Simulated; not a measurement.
# V_F (0) in a 384-atom cell of CaF2 (Fm-3m), part 2 of 2

Wanted: the geometry of V_F at charge 0 in CaF2 (Fm-3m), and the states that it brings. We take a cell of 384 host atoms with 1 F taken out.

Plane-wave PAW DFT, PBEsol; relaxation and single points of a defect supercell.

So far. Step 3 (Single point): The largest moments in the atoms' spheres: Ca336 0.03, Ca293 0.03, Ca290 0.03, Ca16 0.03, F310 0.01, F32 0.01 μB.

**4. Levels and charges at this geometry**

Level of this step: plane-wave PAW DFT, PBEsol; single point of a supercell; PAW set soft_1.

The energy is taken again at one point at (¼, ¼, ¼), on the same structure. This run also reports how far each state near the gap is spread, and the spin density at the nuclei.

The sampling is now one point at (¼, ¼, ¼).

Contents of q0_M1.quarter/input.yaml:

```yaml
crystal:
  checkpoint: "../q0_M1.relax.run"
  host: checkpoint
basis:
  ecutwfc: 420
  xc_grid: 2
hamiltonian:
  xc: pbesol
  pseudopotentials: { kind: paw, paw: { folder: soft_1 }, xc_functional: pbe }
kpoints:
  mp_grid: { grid: [1, 1, 1], shift: [0.25, 0.25, 0.25] }
magnetization:
  spin_polarized: true
  initial_magnetization: 1
  spin_locking: { lock_magnetization: hard }
scf:
  occupations: { method: fixed }
  max_iter: 80
output:
  forces: true
  charged_corrections:
    epsilon: 2.32
    static_epsilon: 8.08
    defect_position: [0.5, 0.5, 0.375]
  eigenvalues: true
  eigenstates: { localisation: true }
  efg: {}
checkpoint:
  read: "../q0_M1.relax.run"
  write: "../q0_M1.quarter.run"
  compress: false
  write_wavefunctions: false
  write_every: 100000
```

Command:

```sh
$ dft run input.yaml --threads 32 --pin off --max-ram 84787MiB --backend cuda --events-out ev --progress --plain --runs-dir out --max-vram 78GiB
```

Numbers of over 12 decimals in the logs are rounded to 6 here.

What it wrote:

```text
[...]
GPU FFT provider: cuFFT
GPU libraries: cuBLAS 13.8.1, cuFFT 12.4.0, cuSOLVER 12.3.2
[...]
Crystal: 383 atoms, lattice volume = 5095.897 Å³
Basis set: ecut = 420 eV, 99417 PW (Γ), exchange–correlation on 256×256×256 points (8 copies of the dense FFT grid, shifted against one another)
Bands: 1916, of which v1, the nominal top of the filled ones, is band 1533 counted from 1 (1532 counted from 0)
Symmetry: 1 space group operations
[...]
k-points: 1
[...]
GPU buffer pool allocated for 2097152 grid points (all kernels)
[...]
SCF iter   4: F=-434510.580799 eV  HF=-434510.580799 eV  |Δ(HF+E_count)|=   1.20e-6  Δρ=6.80e-7 (↑5.78e-7 ↓6.80e-7)  dr2=5.09e-8  dr2_m=2.81e-9  M=1.000 μB ∫|m|=1.013 μB  Hψ=29835
SCF 1 converged in 4 iterations: F = -434510.580799 eV  dr2 = 5.09e-8
[...]
SCF converged after 4 iterations
Magnetization: 1.0000 μB (1533.0000 up, 1532.0000 down)
Absolute magnetization: 1.0158 μB (∫|ρ↑−ρ↓|, with the PAW one-centre terms)
[...]
Per-site moments (μB) at R_I (Å): [(2.0888010597859216e-6, 0.967596), (4.456884949577324e-7, 0.967455), (2.4509686359107618e-6, 0.967482), [... 6 left out ...]
Free energy (F): -434510.580799 eV
[...]
Internal energy: -434510.580799 eV  (E = F + TS)
E sigma→0 (E₀):  -434510.580799 eV
Fermi energy:    9.138726 (↑ 9.138726, ↓ 3.303900) eV
[...]
--- Forces (eV/Å), atoms counted from 1 ---
  atom   1  Ca    -0.00096438    -0.00564428     0.00284135
  atom   2  Ca     0.00520692    -0.00105550    -0.00114175
  [... 4 atoms left out ...]
  [... 377 more lines of this table ...]
  max |Σ_I F_I| component: 8.36e-6 eV/Å
--- PAW observables at the nuclei: V_zz in 10²¹ V/m², potentials from the cell's mean, atoms counted from 1 ---
  [...]
--- Band table (eV) ---
[...]
```

It took 43 s on 1 × NVIDIA GB200 with 32 threads of Arm Neoverse V2, shared host; peak memory 8.2 GiB.

Under PBEsol at one point at (¼, ¼, ¼) the largest force component on this structure is 0.01 eV/Å.

From eigenstates.tsv, first k-point; energies on the run's zero. The participation number counts the atoms that a state is spread over, of 383; bands count from 0.

| spin | band | energy (eV) | occupation | participation | largest share on | share |
| --- | --- | --- | --- | --- | --- | --- |
| down | 1526 | 3.302 | 1.00 | 193.3 | F221 | 0.01 |
| down | 1527 | 3.302 | 1.00 | 163.2 | F89 | 0.01 |
| down | 1528 | 3.302 | 1.00 | 202.2 | F187 | 0.01 |
| down | 1529 | 3.303 | 1.00 | 156.8 | F272 | 0.01 |
| down | 1530 | 3.304 | 1.00 | 150.1 | F272 | 0.02 |
| down | 1531 | 3.304 | 1.00 | 164.0 | F272 | 0.01 |
| down | 1532 | 10.398 | 0.00 | 14.9 | Ca336 | 0.11 |
| down | 1533 | 11.075 | 0.00 | 234.4 | F233 | 0.01 |
| down | 1534 | 11.075 | 0.00 | 236.9 | F89 | 0.01 |
| down | 1535 | 11.077 | 0.00 | 231.2 | F272 | 0.01 |
| down | 1536 | 11.265 | 0.00 | 202.5 | Ca336 | 0.02 |
| up | 1527 | 3.302 | 1.00 | 162.7 | F89 | 0.01 |
| up | 1528 | 3.302 | 1.00 | 198.4 | F188 | 0.01 |
| up | 1529 | 3.303 | 1.00 | 156.2 | F272 | 0.01 |
| up | 1530 | 3.303 | 1.00 | 150.0 | F272 | 0.02 |
| up | 1531 | 3.304 | 1.00 | 162.7 | F272 | 0.01 |
| up | 1532 | 9.139 | 1.00 | 10.1 | Ca336 | 0.14 |
| up | 1533 | 11.069 | 0.00 | 238.7 | F233 | 0.01 |
| up | 1534 | 11.070 | 0.00 | 241.4 | F69 | 0.01 |
| up | 1535 | 11.071 | 0.00 | 237.4 | F272 | 0.01 |
| up | 1536 | 11.184 | 0.00 | 274.6 | Ca293 | 0.01 |
| up | 1537 | 11.451 | 0.00 | 22.7 | Ca293 | 0.11 |

Under PBEsol at one point at (¼, ¼, ¼), the highest filled state is spin up, spread over 10 of 383 atoms, and the lowest empty one, 1.26 eV above it, is spin down, spread over 15 of 383 atoms.

The largest moments in the atoms' spheres: Ca336 0.03, Ca293 0.03, Ca290 0.03, Ca16 0.03, F310 0.01, F32 0.01 μB.

Contact couplings A = (2/3) μ0 ge μB gN μN ρs / (2S h), for each element's most abundant magnetic isotope:

| atom | isotope | distance from the centre (Å) | contact spin density (e/Å³) | A (MHz) |
| --- | --- | --- | --- | --- |
| F310 | 19F | 2.69 | 0.302 | 188.4 |
| F32 | 19F | 2.68 | 0.302 | 188.1 |
| F356 | 19F | 2.69 | 0.301 | 187.7 |
| F212 | 19F | 2.68 | 0.301 | 187.7 |
| F353 | 19F | 2.69 | 0.300 | 187.3 |
| F125 | 19F | 2.69 | 0.300 | 187.0 |
| Ca336 | 43Ca | 2.38 | 1.01 | -45.2 |
| Ca293 | 43Ca | 2.38 | 1.01 | -45.0 |
| Ca290 | 43Ca | 2.38 | 1.00 | -44.8 |
| Ca16 | 43Ca | 2.38 | 0.997 | -44.5 |

From the caveats of place-levels on the PBEsol run of this state at one point at (¼, ¼, ¼), each cut to its opening words:

- charge 0 (1 μB): flagged: stability check not made

**5. Outcome**

```
charge                                                                 : 0
total moment                                                           : 1.00 μB, locked in the input
energy gained in the first finished relaxation of this state as set up : 1.99 eV, from the randomly displaced start
largest displacement from the ideal sites                              : 0.03 Å
atoms nearest to the centre                                            : Ca 2.38, Ca 2.38, Ca 2.38, Ca 2.38, F 2.68, F 2.68, F 2.69, F 2.69, F 2.69, F 2.69 Å
largest moment in an atom's sphere                                     : 0.03 μB on Ca336, 2.4 Å from the centre; 3 others come within a tenth of that
highest filled state at the first k-point                              : spin up, spread over 10 of 383 atoms
lowest empty state at the first k-point                                : 1.26 eV above it, spin down, spread over 15 of 383 atoms
largest moment in an atom's sphere                                     : 0.03 μB on Ca336, 2.4 Å from the centre; 3 others come within a tenth of that
largest contact hyperfine coupling                                     : 188 MHz (19F, F310)
```

**Reading.** At charge 0 the cell relaxes by 1.99 eV from its start (a figure that depends in part on that start) in its first finished relaxation; after the last one (PBEsol) atoms stand up to 0.03 Å from the ideal sites; at the first k-point the highest filled state is spread over 10 of 383 atoms and the lowest empty one lies 1.26 eV above it. place-levels (PBEsol) holds charge 0 at 1 μB, and puts (+1/0) at 6.03 eV above the valence top, with a gap of 7.25 eV. The energy fell by 1.989 eV from the randomly displaced start; against the sites as typed, Ca290 ends farthest off, by 0.03 Å. Limits: one k-point off the zone centre stands for the whole zone; PBEsol makes the gap too small and tends to spread out bound carriers.

[Logs are printed without paths, hosts, clocks, repeated set-up lines and the standing remarks that a program may print on its own settings, such as how far it seeks lower states.]

[Hosts, paths, dates, database ids (printed as entryN), source tags and the programs' standing remarks are cut or masked in the printed files.]

[A defect's name tells the site on which it was built; relaxed atoms can leave that site.]

[For some hosts the program warned that the k-mesh of the response run may be too coarse for force constants and the static dielectric constant; such warnings are not shown here.]
